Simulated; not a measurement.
## The vacancy V_K (site 2) in K2MoO4 (C2/m) at charge +1

Wanted: the geometry of V_K (site 2) at charge +1 in K2MoO4 (C2/m), and the states that it brings. We take a cell of 56 host atoms with 1 K taken out.

Method: plane-wave PAW DFT, PBEsol; relaxation and single points of a defect supercell at fixed charge in a uniform background.

## 1. The structure

The cell holds 55 atoms: 15 K, 8 Mo and 32 O. Its edges and angles: a = 9.638 Å, b = 11.282 Å, c = 13.703 Å, α = 44.1°, β = 91.4°, γ = 81.4°. It derives from K2MoO4 (space group C2/m). Nearest the centre at fractional (0.138, 0.627, 0.362): O52 at 2.67 Å, O32 at 2.76 Å, O28 at 2.76 Å, O51 at 2.84 Å, O24 at 2.87 Å, O36 at 2.87 Å, O46 at 3.19 Å, O45 at 3.19 Å. The cell carries charge +1.

Screening for the image-charge correction: ε∞ = (2.71, 2.75, 2.72), ε0 = principal values (5.40, 6.49, 13.84), from a response run on this crystal (DFPT, PBEsol) at that run's own cell.

The cell's shortest repeat is 9.6 Å.

The run is spin-polarised, with the moment locked to 2 μB.

## 2. Relaxing the atoms, PBEsol

Random displacements of about 0.05 Å break the site symmetry at the start, so that the relaxation can reach a distorted minimum if there is one. Forces are taken at one point at (¼, ¼, ¼). The cell holds 1 electron fewer than the neutral one, with a uniform background that keeps it neutral on the whole. The moment is locked at 2 μB to get this spin state; other moments, where tried, are runs of their own.

qp1_M2.relax/input.yaml reads:

```yaml
crystal:
  lattice:
    - [-3.24276049, 6.0559037, 6.76040207]
    - [9.04886798, 0.0, 6.73828767]
    - [12.29162847, 6.0559037, -0.0221144]
  atoms:
    - { symbol: K, position: [0.13761593, 0.62723073, 0.36238407] }
    - { symbol: K, position: [0.13761593, 0.62723073, 0.86238407] }
    - { symbol: K, position: [0.63761593, 0.12723073, 0.36238407] }
    - { symbol: K, position: [0.63761593, 0.12723073, 0.86238407] }
    - { symbol: K, position: [0.36238407, 0.87276927, 0.13761593] }
    - { symbol: K, position: [0.36238407, 0.87276927, 0.63761593] }
    - { symbol: K, position: [0.86238407, 0.37276927, 0.13761593] }
    - { symbol: K, position: [0.86238407, 0.37276927, 0.63761593] }
    - { symbol: K, position: [0.20372179, 0.04731594, 0.29627821] }
    - { symbol: K, position: [0.20372179, 0.04731594, 0.79627821] }
    - { symbol: K, position: [0.70372179, 0.54731594, 0.29627821] }
    - { symbol: K, position: [0.70372179, 0.54731594, 0.79627821] }
    - { symbol: K, position: [0.29627821, 0.45268406, 0.20372179] }
    - { symbol: K, position: [0.29627821, 0.45268406, 0.70372179] }
    - { symbol: K, position: [0.79627821, 0.95268406, 0.20372179] }
    - { symbol: K, position: [0.79627821, 0.95268406, 0.70372179] }
    - { symbol: Mo, position: [0.47504714, 0.29941831, 0.02495286] }
    - { symbol: Mo, position: [0.47504714, 0.29941831, 0.52495286] }
    - { symbol: Mo, position: [0.97504714, 0.79941831, 0.02495286] }
    - { symbol: Mo, position: [0.97504714, 0.79941831, 0.52495286] }
    - { symbol: Mo, position: [0.02495286, 0.20058169, 0.47504714] }
    - { symbol: Mo, position: [0.02495286, 0.20058169, 0.97504714] }
    - { symbol: Mo, position: [0.52495286, 0.70058169, 0.47504714] }
    - { symbol: Mo, position: [0.52495286, 0.70058169, 0.97504714] }
    - { symbol: O, position: [0.41436176, 0.51096924, 0.34694589] }
    - { symbol: O, position: [0.41436176, 0.51096924, 0.84694589] }
    - { symbol: O, position: [0.91436176, 0.01096924, 0.34694589] }
    - { symbol: O, position: [0.91436176, 0.01096924, 0.84694589] }
    - { symbol: O, position: [0.34694589, 0.72772311, 0.41436176] }
    - { symbol: O, position: [0.34694589, 0.72772311, 0.91436176] }
    - { symbol: O, position: [0.84694589, 0.22772311, 0.41436176] }
    - { symbol: O, position: [0.84694589, 0.22772311, 0.91436176] }
    - { symbol: O, position: [0.08563824, 0.98903076, 0.15305411] }
    - { symbol: O, position: [0.08563824, 0.98903076, 0.65305411] }
    - { symbol: O, position: [0.58563824, 0.48903076, 0.15305411] }
    - { symbol: O, position: [0.58563824, 0.48903076, 0.65305411] }
    - { symbol: O, position: [0.15305411, 0.77227689, 0.08563824] }
    - { symbol: O, position: [0.15305411, 0.77227689, 0.58563824] }
    - { symbol: O, position: [0.65305411, 0.27227689, 0.08563824] }
    - { symbol: O, position: [0.65305411, 0.27227689, 0.58563824] }
    - { symbol: O, position: [0.13656592, 0.22467252, 0.36343408] }
    - { symbol: O, position: [0.13656592, 0.22467252, 0.86343408] }
    - { symbol: O, position: [0.63656592, 0.72467252, 0.36343408] }
    - { symbol: O, position: [0.63656592, 0.72467252, 0.86343408] }
    - { symbol: O, position: [0.36343408, 0.27532748, 0.13656592] }
    - { symbol: O, position: [0.36343408, 0.27532748, 0.63656592] }
    - { symbol: O, position: [0.86343408, 0.77532748, 0.13656592] }
    - { symbol: O, position: [0.86343408, 0.77532748, 0.63656592] }
    - { symbol: O, position: [0.47534799, 0.14239928, 0.02465201] }
    - { symbol: O, position: [0.47534799, 0.14239928, 0.52465201] }
    - { symbol: O, position: [0.97534799, 0.64239928, 0.02465201] }
    - { symbol: O, position: [0.97534799, 0.64239928, 0.52465201] }
    - { symbol: O, position: [0.02465201, 0.35760072, 0.47534799] }
    - { symbol: O, position: [0.02465201, 0.35760072, 0.97534799] }
    - { symbol: O, position: [0.52465201, 0.85760072, 0.47534799] }
    - { symbol: O, position: [0.52465201, 0.85760072, 0.97534799] }
  supercell: [1, 1, 1]
  defects: [{ vacancy: 0 }]
total_charge: 1
basis:
  ecutwfc: 420
  xc_grid: 2
hamiltonian:
  xc: pbesol
kpoints:
  mp_grid: { grid: [1, 1, 1], shift: [0.25, 0.25, 0.25] }
magnetization:
  spin_polarized: true
  initial_magnetization: 2
  spin_locking: { lock_magnetization: hard }
scf:
  occupations: { method: fixed }
  max_iter: 60
output:
  forces: true
  charged_corrections:
    epsilon: [2.71, 2.75, 2.72]
    static_epsilon: [[6.43, 0.0, -0.24], [0.0, 13.84, 0.0], [-0.24, 0.0, 5.46]]
relax:
  f_tol: 0.02
  max_steps: 80
  random_displacement: { amplitude: 0.05, seed: 1436 }
checkpoint:
  write: "../qp1_M2.relax.run"
  compress: false
  write_wavefunctions: true
  write_every: 100000
```

On the command line:

```bash
$ dft run input.yaml --threads 4 --pin off --max-ram 7536MiB --backend cpu --events-out ev --progress --plain --runs-dir out
```

Numbers of over 12 decimals in the logs are rounded to 6 here.

Output:

```text
[... repeated set-up lines and file paths are left out, and long positions are rounded to six places ...]
Engine: dft, aarch64-unknown-linux-gnu
Pseudopotentials: kind: paw
Pseudopotential: K, paw, valence charge 9, recommended cutoff 420 eV (normal), K.paw
Pseudopotential: Mo, paw, valence charge 14, recommended cutoff 420 eV (normal), Mo.paw
Pseudopotential: O, paw, valence charge 6, recommended cutoff 420 eV (normal), O.paw
Functional definition: PBEsol
  exchange = pbesol_x
  correlation = pbesol_c
Crystal: 55 atoms, lattice volume = 1005.578 Å³
Basis set: ecut = 420 eV, 19613 PW (Γ), exchange–correlation on 144×160×192 points (8 copies of the dense FFT grid, shifted against one another)
Bands: 275, of which v1, the nominal top of the filled ones, is band 219 counted from 1 (218 counted from 0)
Symmetry: 1 space group operations
k-points: 1
Non-local potential: K, projectors of the file, l = 0: 3, l = 1: 2, l = 2: 2
Non-local potential: Mo, projectors of the file, l = 0: 3, l = 1: 2, l = 2: 2, l = 3: 1
Non-local potential: O, projectors of the file, l = 0: 2, l = 1: 2, l = 2: 1
PAW form: soft (Blöchl's): semilocal exchange-correlation on the pseudo side does not see the compensation charge
PAW frozen core: K, regenerated for the run's functional, and the local potential with it (the file was generated under x = pbe(κ = 0.804, μ = 0.219515), c = pbe(β = 0.066725))
PAW frozen core: Mo, regenerated for the run's functional, and the local potential with it (the file was generated under x = pbe(κ = 0.804, μ = 0.219515), c = pbe(β = 0.066725))
PAW frozen core: O, regenerated for the run's functional, and the local potential with it (the file was generated under x = pbe(κ = 0.804, μ = 0.219515), c = pbe(β = 0.066725))
PAW one-centre angular grid: K, 110 points (default); XC on 64 Gauss nodes
PAW one-centre angular grid: Mo, 590 points (default); XC on 64 Gauss nodes
PAW one-centre angular grid: O, 110 points (default); XC on 64 Gauss nodes
Initial density: superposition of atomic densities (chi_scale 0.1, normalization cell, long waves kept (reshape's long-wave potential 0.40 eV rms))
Starting moments: Σ|m| = 2 μB on 55 of 55 sites
Initial wavefunctions: pseudopotential atomic-orbital guess
Functional: x = pbesol(κ = 0.804, μ = 0.123457), c = pbesol(β = 0.046)
SCF iter   1: F=—  HF=-79940.102581 eV  |F-HF|=—  |Δ(HF+E_count)|=         —  Δρ=5.01e-2 (↑4.06e-2 ↓5.01e-2)  dr2=1.57e2  dr2_m=1.81e0  M=2.000 μB ∫|m|=2.173 μB  β_m=0.30  ethr=3.10e-3  ⟨swp⟩=6.0  Hψ=1634  notcnv=0  defer=103
preconditioner: auto → Resta (q_TF=auto, 2.375 Å⁻¹)  ε∞=3.4  [insulator: Δε(μ)=0.248 eV  Ē_g=14.007 eV  n_scr=228 (ndim 8)  ℏωp=21.7 eV  f_vac=0.022  ε∞_Penn≈3.4]
spin=Collinear: Resta preconditioning applied to the charge; magnetization (m = ρ↑ − ρ↓) channel mixes plain (no charge-response kernel on spin).
SCF iter   2: F=—  HF=-79913.774309 eV  |F-HF|=—  |Δ(HF+E_count)|=    2.63e1  Δρ=3.18e-2 (↑2.34e-2 ↓3.18e-2)  dr2=4.35e1  dr2_m=7.08e-1  M=2.000 μB ∫|m|=2.220 μB  β_m=0.35  ethr=3.10e-3  ⟨swp⟩=2.5  Hψ=1027  notcnv=0  defer=107
SCF iter   3: F=—  HF=-79905.523221 eV  |F-HF|=—  |Δ(HF+E_count)|=    8.25e0  Δρ=2.37e-2 (↑1.48e-2 ↓2.37e-2)  dr2=1.86e1  dr2_m=4.80e-1  M=2.000 μB ∫|m|=2.244 μB  β_m=0.37  ethr=3.10e-3  ⟨swp⟩=3.0  Hψ=811  notcnv=0  defer=106
SCF iter   4: F=—  HF=-79902.619980 eV  |F-HF|=—  |Δ(HF+E_count)|=    2.90e0  Δρ=1.57e-2 (↑7.68e-3 ↓1.57e-2)  dr2=6.93e0  dr2_m=3.81e-1  M=2.000 μB ∫|m|=2.381 μB  β_m=0.41  ethr=3.10e-3  ⟨swp⟩=2.5  Hψ=821  notcnv=0  defer=108
SCF iter   5: F=—  HF=-79902.075689 eV  |F-HF|=—  |Δ(HF+E_count)|=   5.44e-1  Δρ=1.85e-2 (↑6.14e-3 ↓1.85e-2)  dr2=6.98e0  dr2_m=5.80e-1  M=2.000 μB ∫|m|=2.451 μB  β_m=0.36  ethr=1.58e-3  ⟨swp⟩=2.5  Hψ=718  notcnv=0  defer=110
SCF iter   6: F=—  HF=-79901.589909 eV  |F-HF|=—  |Δ(HF+E_count)|=   4.86e-1  Δρ=1.51e-2 (↑3.91e-3 ↓1.51e-2)  dr2=4.40e0  dr2_m=4.57e-1  M=2.000 μB ∫|m|=2.443 μB  β_m=0.34  ethr=1.58e-3  ⟨swp⟩=3.0  Hψ=609  notcnv=0  defer=105
SCF iter   7: F=—  HF=-79901.476908 eV  |F-HF|=—  |Δ(HF+E_count)|=   1.13e-1  Δρ=1.58e-2 (↑3.50e-3 ↓1.58e-2)  dr2=5.53e0  dr2_m=4.76e-1  M=2.000 μB ∫|m|=2.435 μB  β_m=0.32  ethr=1.01e-3  ⟨swp⟩=2.0  Hψ=551  notcnv=0  defer=107
SCF iter   8: F=—  HF=-79901.528837 eV  |F-HF|=—  |Δ(HF+E_count)|=   5.19e-2  Δρ=1.20e-2 (↑2.21e-3 ↓1.20e-2)  dr2=2.50e0  dr2_m=2.99e-1  M=2.000 μB ∫|m|=2.457 μB  β_m=0.27  ethr=1.01e-3  ⟨swp⟩=2.0  Hψ=526  notcnv=0  defer=104
SCF iter   9: F=—  HF=-79901.455983 eV  |F-HF|=—  |Δ(HF+E_count)|=   7.29e-2  Δρ=8.33e-3 (↑1.68e-3 ↓8.33e-3)  dr2=1.33e0  dr2_m=1.45e-1  M=2.000 μB ∫|m|=2.461 μB  β_m=0.28  ethr=5.71e-4  ⟨swp⟩=3.0  Hψ=540  notcnv=0  defer=105
SCF iter  10: F=—  HF=-79901.429351 eV  |F-HF|=—  |Δ(HF+E_count)|=   2.66e-2  Δρ=7.93e-3 (↑1.21e-3 ↓7.93e-3)  dr2=1.08e0  dr2_m=1.34e-1  M=2.000 μB ∫|m|=2.461 μB  β_m=0.22  ethr=3.04e-4  ⟨swp⟩=2.0  Hψ=457  notcnv=0  defer=104
SCF iter  11: F=—  HF=-79901.394094 eV  |F-HF|=—  |Δ(HF+E_count)|=   3.53e-2  Δρ=3.41e-3 (↑1.03e-3 ↓3.41e-3)  dr2=1.64e-1  dr2_m=2.55e-2  M=2.000 μB ∫|m|=2.442 μB  β_m=0.29  ethr=2.46e-4  ⟨swp⟩=2.0  Hψ=525  notcnv=0  defer=104
SCF iter  12: F=—  HF=-79901.411934 eV  |F-HF|=—  |Δ(HF+E_count)|=   1.78e-2  Δρ=5.18e-3 (↑9.16e-4 ↓5.18e-3)  dr2=5.23e-1  dr2_m=5.67e-2  M=2.000 μB ∫|m|=2.458 μB  β_m=0.23  ethr=3.74e-5  ⟨swp⟩=3.5  Hψ=789  notcnv=0  defer=109  recentre
SCF iter  13: F=—  HF=-79901.403810 eV  |F-HF|=—  |Δ(HF+E_count)|=   8.12e-3  Δρ=3.41e-3 (↑7.74e-4 ↓3.41e-3)  dr2=1.99e-1  dr2_m=2.57e-2  M=2.000 μB ∫|m|=2.451 μB  β_m=0.20  ethr=3.74e-5  ⟨swp⟩=3.5  Hψ=561  notcnv=0  defer=108
SCF iter  14: F=—  HF=-79901.408956 eV  |F-HF|=—  |Δ(HF+E_count)|=   5.15e-3  Δρ=3.84e-3 (↑5.07e-4 ↓3.84e-3)  dr2=2.09e-1  dr2_m=3.35e-2  M=2.000 μB ∫|m|=2.458 μB  β_m=0.15  ethr=3.74e-5  ⟨swp⟩=1.0  Hψ=519  notcnv=0  defer=107
SCF iter  15: F=—  HF=-79901.409187 eV  |F-HF|=—  |Δ(HF+E_count)|=   2.31e-4  Δρ=1.59e-3 (↑3.86e-4 ↓1.59e-3)  dr2=4.09e-2  dr2_m=5.98e-3  M=2.000 μB ∫|m|=2.453 μB  β_m=0.16  ethr=3.74e-5  ⟨swp⟩=1.0  Hψ=451  notcnv=0  defer=102
SCF iter  16: F=—  HF=-79901.411292 eV  |F-HF|=—  |Δ(HF+E_count)|=   2.11e-3  Δρ=1.45e-3 (↑3.22e-4 ↓1.45e-3)  dr2=3.16e-2  dr2_m=4.97e-3  M=2.000 μB ∫|m|=2.455 μB  β_m=0.17  ethr=9.33e-6  ⟨swp⟩=3.0  Hψ=457  notcnv=0  defer=105
SCF iter  17: F=—  HF=-79901.411888 eV  |F-HF|=—  |Δ(HF+E_count)|=   5.95e-4  Δρ=1.14e-3 (↑2.46e-4 ↓1.14e-3)  dr2=1.84e-2  dr2_m=3.19e-3  M=2.000 μB ∫|m|=2.455 μB  β_m=0.16  ethr=7.21e-6  ⟨swp⟩=1.0  Hψ=451  notcnv=0  defer=105
[...]
SCF iter  14: F=—  HF=-79903.150596 eV  |F-HF|=—  |Δ(HF+E_count)|=   2.52e-7  Δρ=6.25e-6 (↑2.58e-6 ↓6.25e-6)  dr2=7.23e-7  dr2_m=8.20e-8  M=2.000 μB ∫|m|=2.479 μB  β_m=0.31  ethr=5.35e-10  ⟨swp⟩=1.0  Hψ=463  notcnv=0  defer=92
SCF iter  15: F=—  HF=-79903.150596 eV  |F-HF|=—  |Δ(HF+E_count)|=   1.30e-7  Δρ=6.14e-6 (↑1.31e-6 ↓6.14e-6)  dr2=6.95e-7  dr2_m=8.22e-8  M=2.000 μB ∫|m|=2.479 μB  β_m=0.25  ethr=1.65e-10  ⟨swp⟩=1.5  Hψ=481  notcnv=0  defer=92
iter 16 did not close the SCF: its close was put off for a magnetic moment that had not settled (scf_convergence_deferred on its scf_iter line)
SCF iter  16: F=-79903.150596 eV  HF=-79903.150596 eV  |F-HF|=1.83e-8  |Δ(HF+E_count)|=   3.04e-8  Δρ=1.45e-6 (↑8.44e-7 ↓1.45e-6)  dr2=4.52e-8  dr2_m=3.56e-9  M=2.000 μB ∫|m|=2.479 μB  β_m=0.27  ethr=2.28e-11  ⟨swp⟩=2.0  Hψ=1214  notcnv=0
iter 17 did not close the SCF: its close was put off for a magnetic moment that had not settled (scf_convergence_deferred on its scf_iter line)
SCF iter  17: F=-79903.150596 eV  HF=-79903.150596 eV  |F-HF|=2.46e-8  |Δ(HF+E_count)|=   1.91e-8  Δρ=1.93e-6 (↑7.05e-7 ↓1.93e-6)  dr2=6.80e-8  dr2_m=7.86e-9  M=2.000 μB ∫|m|=2.479 μB  β_m=0.26  ethr=1.03e-11  ⟨swp⟩=1.0  Hψ=1203  notcnv=0
iter 18 did not close the SCF: its close was put off for a magnetic moment that had not settled (scf_convergence_deferred on its scf_iter line)
SCF iter  18: F=-79903.150596 eV  HF=-79903.150596 eV  |F-HF|=1.36e-8  |Δ(HF+E_count)|=   6.34e-9  Δρ=8.27e-7 (↑5.92e-7 ↓8.27e-7)  dr2=1.32e-8  dr2_m=9.28e-10  M=2.000 μB ∫|m|=2.479 μB  β_m=0.40  ethr=1.03e-11  ⟨swp⟩=1.0  Hψ=1021  notcnv=0
iter 19 did not close the SCF: its close was put off for a magnetic moment that had not settled (scf_convergence_deferred on its scf_iter line)
SCF iter  19: F=-79903.150596 eV  HF=-79903.150596 eV  |F-HF|=6.11e-9  |Δ(HF+E_count)|=   1.60e-8  Δρ=8.60e-7 (↑3.01e-7 ↓8.60e-7)  dr2=1.33e-8  dr2_m=1.29e-9  M=2.000 μB ∫|m|=2.479 μB  β_m=0.35  ethr=3.01e-12  ⟨swp⟩=1.0  Hψ=1301  notcnv=0
iter 20 did not close the SCF: its close was put off for a magnetic moment that had not settled (scf_convergence_deferred on its scf_iter line)
SCF iter  20: F=-79903.150596 eV  HF=-79903.150596 eV  |F-HF|=1.12e-8  |Δ(HF+E_count)|=   3.03e-9  Δρ=9.22e-7 (↑1.91e-7 ↓9.22e-7)  dr2=1.46e-8  dr2_m=1.70e-9  M=2.000 μB ∫|m|=2.479 μB  β_m=0.27  ethr=3.01e-12  ⟨swp⟩=1.0  Hψ=1087  notcnv=0
SCF iter  21: F=-79903.150596 eV  HF=-79903.150596 eV  |F-HF|=3.20e-10  |Δ(HF+E_count)|=  8.73e-11  Δρ=3.07e-7 (↑1.57e-7 ↓3.07e-7)  dr2=1.60e-9  dr2_m=2.11e-10  M=2.000 μB ∫|m|=2.479 μB  ethr=3.01e-12  ⟨swp⟩=1.0  Hψ=1021  notcnv=0
SCF 13 converged in 21 iterations: F = -79903.150596 eV  dr2 = 1.60e-9
relax step  13: F+E_penalty+E_count = -79903.15059641 eV  Δ(F+E_penalty+E_count) = -1.805e-4 eV  max|allowed force component| = 1.025e-2 eV/Å  Δτ_max = 0.0248 Å  (21 SCF iters, accepted)
NSCF: frozen V_eff on 1 k-points
the band table was solved once a step of the walk had ended and its energy, with any forces and stress, was formed, with the checks that follow a solve (2249 applications of the Hamiltonian). They found nothing against the state; [...]
SCF converged after 21 iterations
Stability checked in part: among states of this total moment the steps that led to this state did not find it unstable. No probe was made; neither looks for a lower state of another moment (fixed_total_moment; see scf.lower_state_search)
Magnetization: 2.0000 μB (220.0000 up, 218.0000 down)
Absolute magnetization: 2.4795 μB (∫|ρ↑−ρ↓|, with the PAW one-centre terms)
Spin contamination: 0.0047 ħ² per cell (⟨S²⟩ above its minimum at these occupations)
Per-site moments (μB) at R_I (Å): [(-0.000213075, 1.089444), (-0.000233498, 1.085842), (-0.000342298, 1.104654), [... 52 left out ...]
Free energy (F): -79903.150596 eV
Harris-Foulkes:  -79903.150596 eV  (|F-HF|=3.20e-10)
Internal energy: -79903.150596 eV  (E = F + TS)
E sigma→0 (E₀):  -79903.150596 eV
Fermi energy:    3.018581 (↑ 2.909523, ↓ 3.018581) eV
--- Per-component energies (eV) ---
  E_band       = -4315.828510
  E_kinetic    = 12871.004551
  E_local      = -37057.965696  (includes V_loc(G=0)·N_el)
  E_nonlocal   = 2890.371295
  E_hartree    = 13469.844302
  E_xc         = -5765.574804
  E_vxc        = -7235.877418  (∫ρ·V_xc dr)
  E_paw        = -41434.591718  (= ΣΔE_a)
  E_vpaw       = -2723.128073  (= ΣTr[D̂ρ^β])
  E_aug_tail   = 0.078213  (compensation charges beyond the density's cutoff)
  E_ewald      = -24880.738625
  E_core_change = 4.421885  (= ΣΔE_core)
  E_smearing   = -0.000000  (= −TS)
  E_closure    = -0.000000  (closes the sum)
  E_deformation_potential = 12.674936  (in the stress; not in F)
  Σ components = -79903.150596   (vs F -79903.150596, Δ=0.00e0)
--- Forces (eV/Å), atoms counted from 1 ---
  atom   1  K      0.00047482     0.00107532    -0.00136633
  atom   2  K      0.00070472    -0.00057753    -0.00004739
  [... 1 atom left out ...]
  atom   4  K      0.00021245     0.00029052     0.00044924
  [... 13 atoms left out ...]
  atom  18  Mo    -0.00039563     0.00357297     0.00337447
  [... 5 atoms left out ...]
  atom  24  O      0.00070130    -0.00207007     0.00163786
  [... 3 atoms left out ...]
  atom  28  O     -0.00092055     0.00205853     0.00203465
  [... 3 atoms left out ...]
  atom  32  O      0.00043406    -0.00128407     0.00127071
  [... 3 atoms left out ...]
  atom  36  O      0.00107079    -0.00182742    -0.00363397
  [... 8 atoms left out ...]
  atom  45  O     -0.00042616    -0.00056274     0.00004819
  atom  46  O      0.00073589     0.00140603    -0.00081408
  [... 4 atoms left out ...]
  atom  51  O     -0.00051928     0.00077944     0.00063849
  atom  52  O     -0.00873196    -0.00219958    -0.00655254
  [... 3 atoms left out ...]
  max |Σ_I F_I| component: 2.74e-5 eV/Å
--- Charged-cell corrections in eV (Makov–Payne, q = +1.000 e, ε = [[6.430, 0.000, -0.240], [0.000, 13.840, 0.000], [-0.240, 0.000, 5.460]]) ---
  F (periodic)     = -79903.150596  (uncorrected; the corrections below are reported, never added to it)
  E_corr1          = +0.250368  (monopole, q²α_M/2ε̄L, of the cell on which ε is isotropic)
  F Makov-Payne    = -79902.900229  (F + E_corr1; no measured alignment; for a localised charge, not one spread in a band: unchecked)
  no potential alignment in this run, which stands beside a crystal: run the host's input off dft write-host-input, and read the two finished runs by dft place-levels (neither reads a slab, a wire or a sheet, whose cell leaves a vacuum)
--- Band table (eV) ---
  k-point 0 ↑: bands = ["-57.0465", "-57.0307", "-57.0302", "-57.0218", [... 267 left out ...] "11.6025", "11.6960", "11.7630", "11.8541"]
  k-point 0 ↓: bands = ["-57.0589", "-57.0500", "-57.0487", "-57.0384", [... 267 left out ...] "11.6156", "11.7120", "11.7746", "11.8704"]
--- Relaxed structure (13 steps of the walk, 11 accepted, 0 SCFs on fresh bases) ---
  F+E_penalty+E_count = -79903.15059641 eV   max|allowed force component| = 1.025e-2 eV/Å
  atoms:
    - { symbol: K, position: [0.136885, 0.628205, 0.863387] }
    - { symbol: K, position: [0.630754, 0.131473, 0.359190] }
    [... 1 atom left out ...]
    - { symbol: K, position: [0.340308, 0.853433, 0.159452] }
    [... 13 atoms left out ...]
    - { symbol: Mo, position: [0.968960, 0.807819, 0.016285] }
    [... 5 atoms left out ...]
    - { symbol: O, position: [0.422674, 0.508513, 0.350351] }
    [... 3 atoms left out ...]
    - { symbol: O, position: [0.361031, 0.748168, 0.410540] }
    [... 3 atoms left out ...]
    - { symbol: O, position: [0.088131, 1.012026, 0.141655] }
    [... 3 atoms left out ...]
    - { symbol: O, position: [0.147363, 0.780884, 0.075711] }
    [... 8 atoms left out ...]
    - { symbol: O, position: [0.381252, 0.259754, 0.649037] }
    - { symbol: O, position: [0.848863, 0.791502, 0.119358] }
    [... 4 atoms left out ...]
    - { symbol: O, position: [0.959039, 0.647713, 0.535255] }
    - { symbol: O, position: [0.019593, 0.353805, 0.475081] }
    [... 3 atoms left out ...]
```

It took 14 min on 4 threads of Arm Neoverse V1, shared host; peak memory 3.2 GiB; 49 min of CPU time.

(Continued in part 2 of 2.)

[Logs are printed without paths, hosts, clocks, repeated set-up lines and the standing remarks that a program may print on its own settings, such as how far it seeks lower states.]

[Hosts, paths, dates, database ids (printed as entryN), source tags and the programs' standing remarks are cut or masked in the printed files.]

[A defect's name tells the site on which it was built; relaxed atoms can leave that site.]

[For some hosts the program warned that the k-mesh of the response run may be too coarse for force constants and the static dielectric constant; such warnings are not shown here.]
